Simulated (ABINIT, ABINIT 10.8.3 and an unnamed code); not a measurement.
# CdS (Greenockite): one GW calculation in two programs

Wanted: a cross-check of GW on CdS (Greenockite) between programs and kinds of potentials.

Program: ABINIT 10.8.3 and the unnamed code. Level of theory: PBE and many-body steps on it, plane waves. Results are calculated unless marked as measured.

The database entry behind the starting cell differs from later determinations by our own check (about 0.35 % long), so it need not match the best structure at ambient conditions.

## 1. The structure

Symmetry: P6_3mc, No. 186, hexagonal system. Conventional cell: a = 4.150 Å, b = 4.150 Å, c = 6.737 Å, α = 90.00°, β = 90.00°, γ = 120.00°. Nearest to Cd lie 4 S at 2.53 to 2.54 Å. Nearest to S lie 4 Cd at 2.53 to 2.54 Å. Farther neighbours and most contacts between anions are not listed.

The cell and positions come from the Crystallography Open Database and are kept as given unless a step says otherwise.

## 2. Empty states on the mesh, 3×3×2 mesh, 475 bands

This step: ABINIT 10.8.3; DFT, PBE, plane waves, norm-conserving pseudopotentials.

The sums over transitions need many empty states on a uniform mesh; this step solves for them.

Contents of run.abi:

```
acell 3*1.0 Angstrom
rprim 
  4.149999999997 0.000000000001 0.000000000000
  -2.074999999999 3.594005425702 0.000000000000
  0.000000000000 0.000000000000 6.737000000000
ntypat 2
znucl 48 16
natom 4
typat 1 1 2 2
xred 
  0.333333333333 0.666666666667 0.000000000000
  0.666666666667 0.333333333333 0.500000000000
  0.333333333333 0.666666666667 0.375000000000
  0.666666666667 0.333333333333 0.875000000000
pp_dirpath "pseudos"
pseudos "Cd.upf, S.upf"
ecut 47
ngkpt 3 3 2
nshiftk 1
shiftk 0 0 0
kptopt 1
chksymbreak 0
iscf -2
irdden 1
istwfk *1
nband 475
nbdbuf 42
tolwfr 1e-09
nstep 60
prtvol 0
indata_prefix "in"
outdata_prefix "out"
tmpdata_prefix "tmp"
```

Command:

```bash
OMP_NUM_THREADS=1 mpirun -n 4 abinit run.abi > log
```

Numbers of over 12 decimals in the logs are rounded to 6 here.

What it wrote:

```text
.Version 10.8.3 of ABINIT. v10.8.2 released Aug 2026.

 Symmetries : space group P6_3 m c (#186); Bravais hP (primitive hexag.)
[... echo of the input left out ...]
== DATASET  1 ==================================================================
-   mpi_nproc: 4, omp_nthreads: 1 (-1 if OMP is not activated)

--- !DatasetInfo
iteration_state: {dtset: 1, }
dimensions: {natom: 4, nkpt: 6, mband: 475, nsppol: 1, nspinor: 1, nspden: 1, mpw: 10458, }
cutoff_energies: {ecut:  47.0, pawecutdg:  -1.0, }
[...]
5.52785    5.53473    5.53647    5.53656    5.53992    5.54979    5.54984    5.55011
   5.55674    5.57868    5.57896    5.59237    5.60966    5.61147    5.61666    5.62273
   5.63093    5.63437    5.63856
 prteigrs : prtvol=0 or 1, do not print more k-points.

== END DATASET(S) ==============================================================
================================================================================

 -outvars: echo values of variables after computation  --------
            nband         475
             nkpt           6
          spgroup         186
 [... the other variables as echoed above ...]

 Calculation completed.
```

This step gave:

* gap: 1.175 eV
* k of the valence top: 0, 0, 0
* k of the conduction bottom: 0, 0, 0
* least direct gap: 1.175 eV
* k points computed: 6
* lowest point of the top converged band, above the valence top: 138.5805 eV

On this mesh the gap is 1.175 eV.

The density comes from a self-consistent run that is not shown.

## 3. Screening, 3×3×2 mesh, 192 bands, screening to 141.5 eV

The RPA dielectric matrix is built and inverted for each q.

This step: RPA screening on PBE, plane waves, norm-conserving pseudopotentials.

Changes to run.abi since step 2:

```diff
@@ -22,10 +22,11 @@
 chksymbreak 0
-iscf -2
-irdden 1
 istwfk *1
-nband 475
-nbdbuf 42
-tolwfr 1e-09
-nstep 60
-prtvol 0
+occopt 1
+irdwfk 1
+optdriver 3
+nband 192
+ecuteps 5.2
+inclvkb 2
+awtr 1
+symchi 1
 indata_prefix "in"
```

What it wrote:

```text
.Version 10.8.3 of ABINIT. v10.8.2 released Aug 2026.

 Symmetries : space group P6_3 m c (#186); Bravais hP (primitive hexag.)
[... echo of the input left out ...]
== DATASET  1 ==================================================================
-   mpi_nproc: 4, omp_nthreads: 1 (-1 if OMP is not activated)

--- !DatasetInfo
iteration_state: {dtset: 1, }
dimensions: {natom: 4, nkpt: 6, mband: 192, nsppol: 1, nspinor: 1, nspden: 1, mpw: 10458, }
cutoff_energies: {ecut:  47.0, pawecutdg:  -1.0, }
electrons: {nelect:   5.20000000E+01, charge:   0.00000000E+00, occopt:   1.00000000E+00, tsmear:   1.00000000E-02, }

 SCREENING: Calculation of the susceptibility and dielectric matrices

 Based on a program developped by R.W. Godby, V. Olevano, G. Onida, and L. Reining.
 Incorporated in ABINIT by V. Olevano, G.-M. Rignanese, and M. Torrent.
.Using double precision arithmetic ; gwpc =  8

[... cell and pseudopotentials left out ...]
--------------------------------------------------------------------------------

 ==== K-mesh for the wavefunctions ====
 Number of points in the irreducible wedge :     6
[... list of points left out ...]
 Together with 12 symmetry operations and time-reversal symmetry
 yields    18 points in the full Brillouin Zone.

 ==== Q-mesh for the screening function ====
 Number of points in the irreducible wedge :     6
[... list of points left out ...]
 Together with 12 symmetry operations and time-reversal symmetry
 yields    18 points in the full Brillouin Zone.

 setmesh: FFT mesh size selected  =    27x   27x   54
          total number of points  =        39366

 vcoul_init : cutoff-mode = AUXILIARY_FUNCTION
 q-points for optical limit:   1
     1)      0.000010    0.000020    0.000030

- screening: taking advantage of time-reversal symmetry
- Maximum band index for partially occupied states nbvw = 26
- Remaining bands to be divided among processors   nbcw = 166
- Number of bands treated by each node ~41

 Number of electrons calculated from density =   52.0000; Expected =   52.0000
 average of density, n =  0.076686
 r_s =    1.4602
 omega_plasma =   26.7124 [eV]

 calculating chi0 at frequencies [eV] :
  1    0.000000E+00    0.000000E+00
  2    0.000000E+00    2.671236E+01

--------------------------------------------------------------------------------
  q-point number  1        q = ( 0.000000, 0.000000, 0.000000) [r.l.u.]
--------------------------------------------------------------------------------
[... chi0 elements left out ...]
 For q-point:  0.000010 0.000020 0.000030
  dielectric constant =  13.9192
  dielectric constant without local fields =  14.7289

  Average fulfillment of the sum rule on Im[epsilon] for q-point    1 :     64.80  [%]
[... wings left out ...]
  q-point number  2        q = ( 0.333333, 0.000000, 0.000000) [r.l.u.]
--------------------------------------------------------------------------------
[... chi0 elements left out ...]
  Average fulfillment of the sum rule on Im[epsilon] for q-point    2 :     69.22  [%]

 [... 4 further q-points ...]
```

This step gave:

```yaml
eps_infinity_with_local_fields_on_this_mesh_along_the_program_s_q_direction: 13.92
the_same_without_local_fields: 14.73
plasma_frequency: 26.71 eV
plane_waves_in_the_screening_matrix: 379
```

Local fields lower ε∞ by 5 %. On a Γ-centred mesh this coarse the value itself is usually too large, while a short band sum pulls it down.

## 4. ABINIT, norm-conserving, Godby-Needs plasmon pole

The self-energy is evaluated for the states that the input lists, and the levels follow from it, in one-shot runs by the linearised quasiparticle equation.

This step: G0W0 on PBE, plane waves, norm-conserving pseudopotentials.

Changes to run.abi since step 3:

```diff
@@ -25,8 +25,15 @@
 irdwfk 1
-optdriver 3
+optdriver 4
 nband 192
+gwcalctyp 0
+ecutsigx 47
+symsigma 1
+nkptgw 1
+kptgw 
+  0.0000000000 0.0000000000 0.0000000000
+bdgw 
+  25 28
 ecuteps 5.2
-inclvkb 2
-awtr 1
-symchi 1
+irdscr 1
+ppmodel 1
 indata_prefix "in"
```

What it wrote:

```text
.Version 10.8.3 of ABINIT. v10.8.2 released Aug 2026.

 Symmetries : space group P6_3 m c (#186); Bravais hP (primitive hexag.)
[... echo of the input left out ...]
== DATASET  1 ==================================================================
-   mpi_nproc: 4, omp_nthreads: 1 (-1 if OMP is not activated)

--- !DatasetInfo
iteration_state: {dtset: 1, }
dimensions: {natom: 4, nkpt: 6, mband: 192, nsppol: 1, nspinor: 1, nspden: 1, mpw: 10458, }
cutoff_energies: {ecut:  47.0, pawecutdg:  -1.0, }
electrons: {nelect:   5.20000000E+01, charge:   0.00000000E+00, occopt:   1.00000000E+00, tsmear:   1.00000000E-02, }

 SIGMA: Calculation of the GW corrections

 Based on a program developped by R.W. Godby, V. Olevano, G. Onida, and L. Reining.
 Incorporated in ABINIT by V. Olevano, G.-M. Rignanese, and M. Torrent.
.Using double precision arithmetic ; gwpc =  8

[... cell and pseudopotentials left out ...]
--------------------------------------------------------------------------------

 ==== K-mesh for the wavefunctions ====
 Number of points in the irreducible wedge :     6
[... list of points left out ...]
 Together with 12 symmetry operations and time-reversal symmetry
 yields    18 points in the full Brillouin Zone.

 ==== Q-mesh for screening function ====
 Number of points in the irreducible wedge :     6
[... list of points left out ...]
 Together with 12 symmetry operations and time-reversal symmetry
 yields    18 points in the full Brillouin Zone.

 vcoul_init : cutoff-mode = AUXILIARY_FUNCTION
 q-points for optical limit:   1
     1)      0.000010    0.000020    0.000030
 setmesh: FFT mesh size selected  =    45x   45x   80
          total number of points  =       162000

 Number of electrons calculated from density =   52.0000; Expected =   52.0000
 average of density, n =  0.076686
 r_s =    1.4602
 omega_plasma =   26.7124 [eV]

 === KS Band Gaps ===
  >>>> For spin  1
   Minimum direct gap =   1.1750 [eV], located at k-point      :   0.0000  0.0000  0.0000
   Fundamental gap    =   1.1750 [eV], Top of valence bands at :   0.0000  0.0000  0.0000
                                       Bottom of conduction at :   0.0000  0.0000  0.0000
 SIGMA fundamental parameters:
 PLASMON POLE MODEL  1
 number of plane-waves for SigmaX                10383
 number of plane-waves for SigmaC and W            379
 number of plane-waves for wavefunctions         10383
 number of bands                                   192
 number of independent spin polarizations            1
 number of spinorial components                      1
 number of k-points in IBZ                           6
 number of q-points in IBZ                           6
 number of symmetry operations                      12
 number of k-points in BZ                           18
 number of q-points in BZ                           18
 number of frequencies for dSigma/dE                 9
 frequency step for dSigma/dE [eV]                0.25
 number of omega for Sigma on real axis              0
 max omega for Sigma on real axis  [eV]           0.00
 zcut for avoiding poles [eV]                     0.10

 EPSILON^-1 parameters (SCR file):
 dimension of the eps^-1 matrix on file            379
 dimension of the eps^-1 matrix used               379
 number of plane-waves for wavefunctions         10383
 number of bands                                   192
 number of q-points in IBZ                           6
 number of frequencies                               2
 number of real frequencies                          1
 number of imag frequencies                          1

 matrix elements of self-energy operator (all in [eV])

 Perturbative Calculation

--- !SelfEnergy_ee
iteration_state: {dtset: 1, }
kpoint     : [   0.000,    0.000,    0.000, ]
spin       : 1
KS_gap     :    1.175
QP_gap     :    2.018
Delta_QP_KS:    0.843
data: !SigmaeeData |
     Band     E0 <VxcDFT>   SigX SigC(E0)      Z dSigC/dE  Sig(E)    E-E0       E
       25   4.259 -15.271 -18.229   2.263   0.779  -0.284 -15.812  -0.541   3.718
       26   4.259 -15.271 -18.229   2.263   0.779  -0.284 -15.812  -0.541   3.718
       27   5.434 -10.670  -6.577  -3.721   0.812  -0.231 -10.368   0.302   5.736
       28   7.023 -11.014  -6.546  -3.956   0.814  -0.229 -10.598   0.416   7.439

== END DATASET(S) ==============================================================
================================================================================

 -outvars: echo values of variables after computation  --------
           etotal      0.0000000000E+00
            nband         192
             nkpt           6
          spgroup         186
 [... the other variables as echoed above ...]

 Calculation completed.
```

This step gave:

```yaml
g0w0_gap_on_the_points_computed: 2.018 eV
starting_gap_on_the_mesh: 1.175 eV
k_of_the_valence_top: 0, 0, 0
k_of_the_conduction_bottom: 0, 0, 0
z_at_the_valence_top: 0.779
z_at_the_conduction_bottom: 0.812
least_direct_g0w0_gap_on_the_computed_points: 2.018 eV
```

The gap on the mesh goes from 1.18 eV to 2.02 eV, a correction of +0.84 eV.

## 5. The unnamed code, norm-conserving, Godby-Needs plasmon pole

This step: unnamed code; G0W0 on PBE, plane waves, norm-conserving pseudopotentials.

G0W0 replaces the xc potential by the self-energy, built once from these orbitals. Only a window of levels is corrected, while the sums run over the empty bands that the input names.

Contents of input.yaml:

```yaml
crystal:
  lattice:
    - [4.15, 0.0, 0.0]
    - [-2.075, 3.5940054257, 0.0]
    - [0.0, 0.0, 6.737]
  atoms:
    - { symbol: Cd, position: [0.3333333333, 0.6666666667, 0.0] }
    - { symbol: Cd, position: [0.6666666667, 0.3333333333, 0.5] }
    - { symbol: S, position: [0.3333333333, 0.6666666667, 0.375] }
    - { symbol: S, position: [0.6666666667, 0.3333333333, 0.875] }
kpoints:
  mp_grid: { grid: [3, 3, 2] }
hamiltonian:
  xc: pbe
  pseudopotentials: { kind: nc, accuracy: standard }
scf:
  occupations: { method: fixed }
gw:
  n_empty_bands: 166
  ecut_chi: 141.5
  qp_bands: [v2, c2]
  qp_kpoints: [[0.0, 0.0, 0.0]]
  screening: { model: godby_needs }
  pair_densities: pseudo
  plasmon_pole_fit_frequency: 26.7124
basis:
  ecutwfc: 1278.94
```

Command:

```bash
dft run input.yaml --threads 4 --pin off --max-ram 14745MiB --backend cpu --events-out ev --progress --plain --runs-dir out
```

What it wrote:

```text
Warning: basis.ecutwfc = 1278.94 eV is below the records' recommended 1387.780699 eV, and the density's cutoff is lower with it unless basis.ecutrho_ratio is high enough to keep the records' density cutoff: compare with a run at a higher cutoff
Engine: dft, aarch64-unknown-linux-gnu
Pseudopotentials: kind: nc
Pseudopotential: Cd, nc, valence charge 20, recommended cutoff 1387.780699 eV (normal), Cd.nc.paw (PseudoDojo's, or run here from an input of PseudoDojo's; its table is named by hamiltonian.pseudopotentials.accuracy)
Pseudopotential: S, nc, valence charge 6, recommended cutoff 770 eV (normal), S.nc.paw (PseudoDojo's, or run here from an input of PseudoDojo's; its table is named by hamiltonian.pseudopotentials.accuracy)
Functional definition: PBE
  parameter kappa = 0.804
  parameter beta = 0.066725
  exchange = pbe_x(kappa = kappa, mu = beta*pi^2/3)
  correlation = pbe_c(beta = beta)
Crystal: 4 atoms, lattice volume = 100.483 Å³
Basis set: ecut = 1278.94 eV, 10383 PW (Γ)
Bands: 32, of which v1, the nominal top of the filled ones, is band 26 counted from 1 (25 counted from 0)
Symmetry: 12 space group operations
Space group: P63mc (ITA 186), of the structure as read, at distance tolerance 4.6e-5 Å
k-points: 6 of 18
Non-local potential: Cd, projectors of the file, l = 0: 2, l = 1: 2, l = 2: 2
Non-local potential: S, projectors of the file, l = 0: 2, l = 1: 2, l = 2: 2
Initial density: superposition of atomic densities (chi_scale 0.1, normalization cell, long waves kept (reshape's long-wave potential 0.00 eV rms))
Initial wavefunctions: pseudopotential atomic-orbital guess
Functional: x = pbe(κ = 0.804, μ = 0.219515), c = pbe(β = 0.066725)
SCF iter   1: F=—  HF=-10143.642700 eV  |F-HF|=—  |Δ(HF+E_count)|=         —  Δρ=3.45e-2  dr2=9.12e-1  ethr=3.10e-3  ⟨swp⟩=6.0  Hψ=774  notcnv=0  defer=21
preconditioner: auto → Resta (q_TF=auto, 2.445 Å⁻¹)  ε∞=4.5  [insulator: Δε(μ)=1.399 eV  Ē_g=11.903 eV  n_scr=22 (ndim 8)  ℏωp=22.2 eV  f_vac=0.075  ε∞_Penn≈4.5]
SCF iter   2: F=—  HF=-10143.440962 eV  |F-HF|=—  |Δ(HF+E_count)|=   2.02e-1  Δρ=1.46e-2  dr2=1.89e-1  ethr=1.75e-3  ⟨swp⟩=3.0  Hψ=377  notcnv=0  defer=23
SCF iter   3: F=—  HF=-10143.421582 eV  |F-HF|=—  |Δ(HF+E_count)|=   1.94e-2  Δρ=4.46e-3  dr2=1.99e-2  ethr=3.63e-4  ⟨swp⟩=2.2  Hψ=226  notcnv=0  defer=23
SCF iter   4: F=—  HF=-10143.426390 eV  |F-HF|=—  |Δ(HF+E_count)|=   4.81e-3  Δρ=1.14e-3  dr2=1.42e-3  ethr=3.83e-5  ⟨swp⟩=2.2  Hψ=336  notcnv=0  defer=23
SCF iter   5: F=—  HF=-10143.427953 eV  |F-HF|=—  |Δ(HF+E_count)|=   1.56e-3  Δρ=4.00e-4  dr2=1.91e-4  ethr=2.73e-6  ⟨swp⟩=2.2  Hψ=343  notcnv=0  defer=23
SCF iter   6: F=—  HF=-10143.428414 eV  |F-HF|=—  |Δ(HF+E_count)|=   4.61e-4  Δρ=8.58e-5  dr2=4.38e-6  ethr=3.68e-7  ⟨swp⟩=2.2  Hψ=300  notcnv=0  defer=23
SCF iter   7: F=—  HF=-10143.428431 eV  |F-HF|=—  |Δ(HF+E_count)|=   1.72e-5  Δρ=2.58e-5  dr2=2.78e-7  ethr=8.42e-9  ⟨swp⟩=2.0  Hψ=350  notcnv=0  defer=19
SCF iter   8: F=-10143.428432 eV  HF=-10143.428432 eV  |F-HF|=6.14e-8  |Δ(HF+E_count)|=   5.44e-7  Δρ=4.38e-6  dr2=2.70e-8  ethr=1.92e-10  ⟨swp⟩=12.8  Hψ=1036  notcnv=0
SCF 1 converged in 8 iterations: F = -10143.428432 eV  dr2 = 2.70e-8
NSCF: frozen V_eff on 6 k-points
G₀W₀ screening: q 1/6
[... further progress lines ...]
NSCF: frozen V_eff on 1 k-points
NSCF: frozen V_eff on 1 k-points
SCF converged after 8 iterations
Free energy (F): -10143.428432 eV
Harris-Foulkes:  -10143.428432 eV  (|F-HF|=6.14e-8)
Internal energy: -10143.428432 eV  (E = F + TS)
E sigma→0 (E₀):  -10143.428432 eV
Fermi energy:    6.843366 eV
--- Per-component energies (eV) ---
  E_band       = -1017.210410
  E_kinetic    = 3559.547346
  E_local      = -10709.931683  (includes V_loc(G=0)·N_el)
  E_nonlocal   = 312.299555
  E_hartree    = 3567.680746
  E_xc         = -1490.632170
  E_vxc        = -1314.491457  (∫ρ·V_xc dr)
  E_ewald      = -5382.392226
  E_smearing   = -0.000000  (= −TS)
  E_closure    = -0.000000  (closes the sum)
  Σ components = -10143.428432   (vs F -10143.428432, Δ=0.00e0)
--- Band table (eV; the first three rows and the last of 6) ---
  k-point 0: bands = [... 22 lower, 6.0859, 6.7942, 6.8434, 6.8434, 8.0182, 9.6066, 13.2792, 13.2792, ... 2 higher]
  k-point 1: bands = [... 22 lower, 6.4511, 6.4511, 6.4511, 6.4511, 9.6636, 9.6636, 13.0010, 13.0010, ... 2 higher]
  k-point 2: bands = [... 22 lower, 4.3358, 5.2378, 6.0211, 6.2954, 10.2446, 10.8202, 12.1895, 13.0288, ... 2 higher]
  k-point 5: bands = [... 22 lower, 4.4614, 4.4614, 5.7349, 5.7349, 11.2068, 11.2068, 12.9223, 12.9223, ... 2 higher]
--- G₀W₀: ω_p = 26.7124 eV, 18 q-points, 166 empty bands' worth ---
  eigenvalues of the whole cell's RPA ε∞ on this k-mesh (on a slab, of 1 + 4πα/V) = 11.9157, 13.5722, 13.5722; static W/v taken at q = 0 is 0.076301
  GN-PPA: 586670/2666411 pairs with Re ω̃² < 0 across q-mesh
  bands read: the sum over 192 bands ends inside a degenerate multiplet in 2 slots, whose members it reads at an even weight; the widest, k=1: bands 191 to 194 (counted from 1) at 2/4 each
    ik  band        ε_KS         Σx   Σc(E_QP)       V_xc       Z   E_QP_lin       E_QP  E_QP is
     0    25      6.8434   -18.5477     2.6277   -15.2694  0.7744     6.1899     6.1928  root
     0    26      6.8434   -18.5477     2.6277   -15.2694  0.7744     6.1899     6.1928  root
     0    27      8.0182    -6.5789    -3.9223   -10.6710  0.8075     8.1882     8.1879  root
     0    28      9.6066    -6.5466    -4.1492   -11.0139  0.8074     9.9254     9.9247  root
```

Elapsed: 35 s, on 4 threads; peak memory 2 GiB; 2.3 min of CPU time.

Reading the cycles: dr2 is the Hartree energy of the density residual (eV), the measure of convergence; HF is the Harris–Foulkes estimate of the energy, which meets the free energy F at convergence.

Numbers from this step:

| Property | Result |
| --- | --- |
| G0W0 gap on the points computed | 1.995 eV |
| starting gap on the mesh | 1.175 eV |
| Z at the valence top | 0.7744 |
| Z at the conduction bottom | 0.8075 |
| k of the valence top | 0, 0, 0 |
| k of the conduction bottom | 0, 0, 0 |
| gap by the linearised equation | 1.998 eV |

Against G0W0 in ABINIT (3×3×2 mesh, 192 bands, screening to 141.5 eV, Godby-Needs plasmon pole), the gap moves by −0.023 eV.

(Continued in part 2 of 2.)

[Paths, hosts, dates, memory and timing lines, banners, echoed tables and standing remarks are left out of the program output.]

[Logs are printed without paths, hosts, clocks, repeated set-up lines and the standing remarks that a program may print on its own settings, such as how far it seeks lower states.]

[Runs of the session that timed out or met a known fault of the program may be left out.]

[Hosts, paths, dates, database ids (printed as entryN), source tags and the programs' standing remarks are cut or masked in the printed files.]

[G0W0 gaps are taken among the corrected bands and points alone; a level outside them can change the order at an edge.]

[Where the unnamed code stands beside ABINIT at settings called matched, ABINIT's density can come from a denser mesh and the files from another edition; pairs whose starting gaps differed by over 0.03 eV were left out, so agreement reads better than it is.]
